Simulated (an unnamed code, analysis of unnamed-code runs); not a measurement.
## Does V_S go to the (100) surface of MgS?

How does the energy of V_S change with depth under the (100) face of MgS? Model: a cell of 72 host atoms with 1 S taken out, a symmetric slab with vacuum.

Calculated with the unnamed code; plane-wave PAW DFT, PBE; a slab with vacuum, neutral defects.

### Step 1. The starting structure

The cell holds 71 atoms: 36 Mg and 35 S. Its edges and angles: a = 11.050 Å, b = 11.050 Å, c = 21.000 Å, α = 90.0°, β = 90.0°, γ = 90.0°. It derives from MgS (space group Fm-3m), repeated 3×3×1. Vacuum lies along c. Nearest the centre at fractional (0.501, 0.500, 0.691): Mg3 at 2.61 Å, Mg27 at 2.61 Å, Mg35 at 2.61 Å, Mg11 at 2.62 Å, Mg36 at 2.62 Å, S16 at 3.68 Å, S63 at 3.68 Å, S32 at 3.68 Å.

Coordinates:

```xyz
71
Lattice="11.0495 0.0000 0.0000 0.0000 11.0495 0.0000 0.0000 0.0000 21.0000" Properties=species:S:1:pos:R:3
Mg    3.6927    3.6840    9.1118
Mg    1.8501    1.8435    6.7097
Mg    3.6910    3.6853   14.2924
Mg    1.8491    1.8419   11.8890
S     3.6922    3.6842    6.4905
S     1.8498    1.8411    9.2282
S     3.6910    3.6826   11.7741
S     1.8499    1.8422   14.5139
Mg    3.6920    7.3651    9.1145
Mg    1.8512    5.5269    6.7109
Mg    3.6902    7.3697   14.2932
Mg    1.8497    5.5248   11.8918
S     3.6912    7.3682    6.4926
S     1.8500    5.5243    9.2293
S     3.6915    7.3654   11.7745
S     1.8489    5.5258   14.5146
Mg    3.6939   11.0495    9.1114
Mg    1.8492    9.2100    6.7103
Mg    3.6898   11.0507   14.2929
Mg    1.8510    9.2070   11.8901
S     3.6930   11.0497    6.4897
S     1.8508    9.2087    9.2282
S     3.6912   11.0495   11.7744
S     1.8484    9.2077   14.5135
Mg    7.3776    3.6843    9.1117
Mg    5.5344    1.8441    6.7065
Mg    7.3725    3.6849   14.2926
Mg    5.5337    1.8419   11.8866
S     7.3748    3.6859    6.4889
S     5.5347    1.8421    9.2265
S     7.3758    3.6837   11.7741
S     5.5321    1.8425   14.5104
Mg    7.3756    7.3660    9.1129
Mg    5.5309    5.5283    6.7079
Mg    7.3730    7.3689   14.2938
Mg    5.5344    5.5247   11.8890
S     7.3748    7.3677    6.4895
S     5.5346    5.5245    9.2276
S     7.3747    7.3677   11.7760
Mg    7.3764   11.0508    9.1103
Mg    5.5345    9.2085    6.7093
Mg    7.3746   11.0522   14.2930
Mg    5.5331    9.2099   11.8876
S     7.3760   11.0507    6.4885
S     5.5337    9.2081    9.2288
S     7.3755   11.0507   11.7744
S     5.5318    9.2094   14.5125
Mg   11.0590    3.6837    9.1131
Mg    9.2170    1.8457    6.7073
Mg   11.0564    3.6876   14.2947
Mg    9.2163    1.8421   11.8878
S    11.0582    3.6848    6.4906
S     9.2171    1.8419    9.2266
S    11.0565    3.6845   11.7758
S     9.2169    1.8452   14.5135
Mg   11.0602    7.3674    9.1146
Mg    9.2174    5.5283    6.7097
Mg   11.0545    7.3697   14.2958
Mg    9.2150    5.5267   11.8901
S    11.0587    7.3684    6.4902
S     9.2176    5.5263    9.2277
S    11.0576    7.3668   11.7769
S     9.2142    5.5278   14.5149
Mg   11.0584   11.0493    9.1105
Mg    9.2182    9.2098    6.7095
Mg   11.0563   11.0522   14.2928
Mg    9.2167    9.2104   11.8891
S    11.0581   11.0517    6.4881
S     9.2166    9.2082    9.2279
S    11.0582   11.0492   11.7746
S     9.2156    9.2110   14.5133
```

The cell's shortest repeat is 11.0 Å.

### Step 2. The clean slab

The slab is cut stoichiometric, symmetric and without a dipole, at the in-plane lattice of the database's bulk structure, and all its atoms relax. Miller indices refer to pymatgen's conventional standard cell, whose axes can be ordered otherwise than in the space-group symbol.

slab/input.yaml

```yaml
crystal:
  lattice:
    - [3.683174, 0.0, 0.0]
    - [0.0, 3.683174, 0.0]
    - [0.0, 0.0, 21.0]
  atoms:
    - { symbol: Mg, position: [1.0, 1.0, 0.4379905] }
    - { symbol: Mg, position: [0.5, 0.5, 0.3139716] }
    - { symbol: Mg, position: [1.0, 1.0, 0.6860284] }
    - { symbol: Mg, position: [0.5, 0.5, 0.5620095] }
    - { symbol: S, position: [1.0, 1.0, 0.3139716] }
    - { symbol: S, position: [0.5, 0.5, 0.4379905] }
    - { symbol: S, position: [1.0, 1.0, 0.5620095] }
    - { symbol: S, position: [0.5, 0.5, 0.6860284] }
basis:
  ecutwfc: 420
  xc_grid: 2
hamiltonian:
  xc: pbe
  pseudopotentials: { kind: paw, paw: { folder: soft_1 } }
kpoints:
  mp_grid: { grid: [3, 3, 1] }
scf:
  occupations: { method: fermi_dirac, width: 0.01 }
  max_iter: 100
relax:
  f_tol: 0.01
  max_steps: 100
  random_displacement: { amplitude: 0.03, seed: 7465 }
output:
  forces: true
  eigenvalues: true
```

Command:

```console
$ dft run input.yaml --threads 32 --pin off --max-ram 84787MiB --backend cuda --events-out ev --progress --plain --runs-dir out --max-vram 78GiB
```

Numbers of over 12 decimals in the logs are rounded to 6 here.

Output:

```text
[...]
Engine: dft, aarch64-unknown-linux-gnu
[...]
Pseudopotential: Mg, paw, valence charge 10, recommended cutoff 420 eV (normal), soft_1/Mg.paw
Pseudopotential: S, paw, valence charge 6, recommended cutoff 420 eV (normal), soft_1/S.paw
Functional definition: PBE
[...]
Crystal: 8 atoms, lattice volume = 284.881 Å³
Basis set: ecut = 420 eV, 5591 PW (Γ), exchange–correlation on 50×50×288 points (8 copies of the dense FFT grid, shifted against one another)
Bands: 40, of which v1, the nominal top of the filled ones, is band 32 counted from 1 (31 counted from 0)
[...]
k-points: 5 of 9 (time reversal used)
[...]
Functional: x = pbe(κ = 0.804, μ = 0.219515), c = pbe(β = 0.066725)
SCF iter   1: F=—  HF=-11316.150528 eV  |F-HF|=—  |Δ(HF+E_count)|=         —  Δρ=3.36e-2  dr2=7.13e0  ethr=3.10e-3  ⟨swp⟩=19.6  Hψ=1300  notcnv=0
[...]
SCF iter   5: F=-11313.998965 eV  HF=-11313.998965 eV  |F-HF|=4.23e-9  |Δ(HF+E_count)|=   4.86e-8  Δρ=1.47e-6  dr2=4.87e-9  ethr=1.56e-10  ⟨swp⟩=11.4  Hψ=888  notcnv=0
SCF 6 converged in 5 iterations: F = -11313.998965 eV  dr2 = 4.87e-9
[...]
relax step   6: F+E_penalty+E_count = -11313.99896515 eV  Δ(F+E_penalty+E_count) = -9.767e-5 eV  max|allowed force component| = 5.553e-4 eV/Å  Δτ_max = 0.0043 Å  (5 SCF iters, accepted)
SCF converged after 5 iterations
Free energy (F): -11313.998965 eV
[...]
Fermi energy:    1.944293 eV
--- Per-component energies (eV) ---
[...]
--- Forces (eV/Å), atoms counted from 1 ---
[...]
--- Band table (eV; the first three rows and the last of 5) ---
[...]
--- Relaxed structure (6 steps of the walk, 6 accepted, 0 SCFs on fresh bases) ---
[...]
```

Wall time 3.6 s (1 × NVIDIA GB200 with 32 threads of Arm Neoverse V2, shared host); peak memory 1 GiB; 8.7 s of CPU time.

Step by step:

```tsv
step	energy less that of the first step (eV)	largest force component (eV/Å)
1	0.0000	0.5216
2	-0.0813	0.3186
3	-0.0858	0.1642
4	-0.1025	0.0725
5	-0.1036	0.0202
6	-0.1037	0.0006
```

The atoms that moved most (Å, from the sites as typed, ahead of the random displacement, the mean shift of all atoms taken out):

```tsv
atom	dx	dy	dz	length
Mg2	0.000	0.000	0.131	0.131
Mg3	0.000	0.000	-0.131	0.131
S5	0.000	0.000	-0.081	0.081
S8	0.000	0.000	0.081	0.081
Mg4	0.000	0.000	0.074	0.074
Mg1	0.000	0.000	-0.074	0.074
S7	0.000	0.000	-0.039	0.039
S6	0.000	0.000	0.039	0.039
```

With the common shift taken out, atoms move by up to 0.13 Å from the bulk-cut sites, and by up to 0.13 Å along the normal.

On a dense mesh the slab's energy differs by 42 meV an atom, so the supercells take one more k-point along each vector.

### Step 3. Does the supercell reconstruct?

The clean supercell is relaxed from displaced atoms, since a reconstruction that only the larger cell allows would otherwise be counted to the defect.

pristine.relax/input.yaml

```yaml
crystal:
  lattice:
    - [11.049522, 0.0, 0.0]
    - [0.0, 11.049522, 0.0]
    - [0.0, 0.0, 21.0]
  atoms:
    - { symbol: Mg, position: [0.33411786, 0.3334231, 0.43452447] }
    - { symbol: Mg, position: [0.16745563, 0.16673458, 0.32025889] }
    - { symbol: Mg, position: [0.33407511, 0.33347503, 0.6798575] }
    - { symbol: Mg, position: [0.16741898, 0.16680359, 0.5655917] }
[... 62 atom lines left out ...]
    - { symbol: Mg, position: [1.00074178, 1.0001417, 0.6798575] }
    - { symbol: Mg, position: [0.83408565, 0.83347025, 0.5655917] }
    - { symbol: S, position: [1.00078379, 1.0000806, 0.31019191] }
    - { symbol: S, position: [0.83410837, 0.83343375, 0.43990343] }
    - { symbol: S, position: [1.00075143, 1.00013897, 0.5602114] }
    - { symbol: S, position: [0.83407648, 0.83348012, 0.68992243] }
basis:
  ecutwfc: 420
  xc_grid: 2
hamiltonian:
  xc: pbe
  pseudopotentials: { kind: paw, paw: { folder: soft_1 } }
kpoints:
  mp_grid: { grid: [2, 2, 1] }
scf:
  occupations: { method: fermi_dirac, width: 0.01 }
  max_iter: 80
output:
  forces: true
relax:
  f_tol: 0.015
  max_steps: 80
  random_displacement: { amplitude: 0.05, seed: 7474 }
```

Output:

```text
[...]
Crystal: 72 atoms, lattice volume = 2563.931 Å³
Basis set: ecut = 420 eV, 50155 PW (Γ), exchange–correlation on 150×150×288 points (8 copies of the dense FFT grid, shifted against one another)
Bands: 360, of which v1, the nominal top of the filled ones, is band 288 counted from 1 (287 counted from 0)
[...]
k-points: 4
[...]
SCF 1 converged in 8 iterations: F = -101828.509429 eV  dr2 = 4.72e-6
[...]
relax step   1: F+E_penalty+E_count = -101828.50942910 eV  Δ(F+E_penalty+E_count) = +0.000e0 eV  max|allowed force component| = 5.099e-1 eV/Å  Δτ_max = 0.0000 Å  (8 SCF iters, dr2 threshold 5.63e-6 eV [...]
[...]
SCF 4 converged in 3 iterations: F = -101828.997968 eV  dr2 = 7.51e-8
relax step   4: F+E_penalty+E_count = -101828.99796840 eV  Δ(F+E_penalty+E_count) = -3.030e-7 eV  max|allowed force component| = 1.078e-2 eV/Å  Δτ_max = 0.0000 Å  (3 SCF iters, accepted)
SCF converged after 3 iterations
[...]
```

The job ended after 4.9 s (1 × NVIDIA GB200 with 32 threads; peak memory 1.3 GiB).

Atoms end at most 0.03 Å from the small cell's positions, so the small cell's structure is at least a local minimum.

(Continued in part 2 of 2.)

[Logs are printed without paths, hosts, clocks, repeated set-up lines and the standing remarks that a program may print on its own settings, such as how far it seeks lower states.]

[Hosts, paths, dates, database ids (printed as entryN), source tags and the programs' standing remarks are cut or masked in the printed files.]

[Maps of the electrostatic potential energy from the unnamed code leave out the sawtooth potential of an applied field or a dipole correction, so their vacuum need not be flat.]
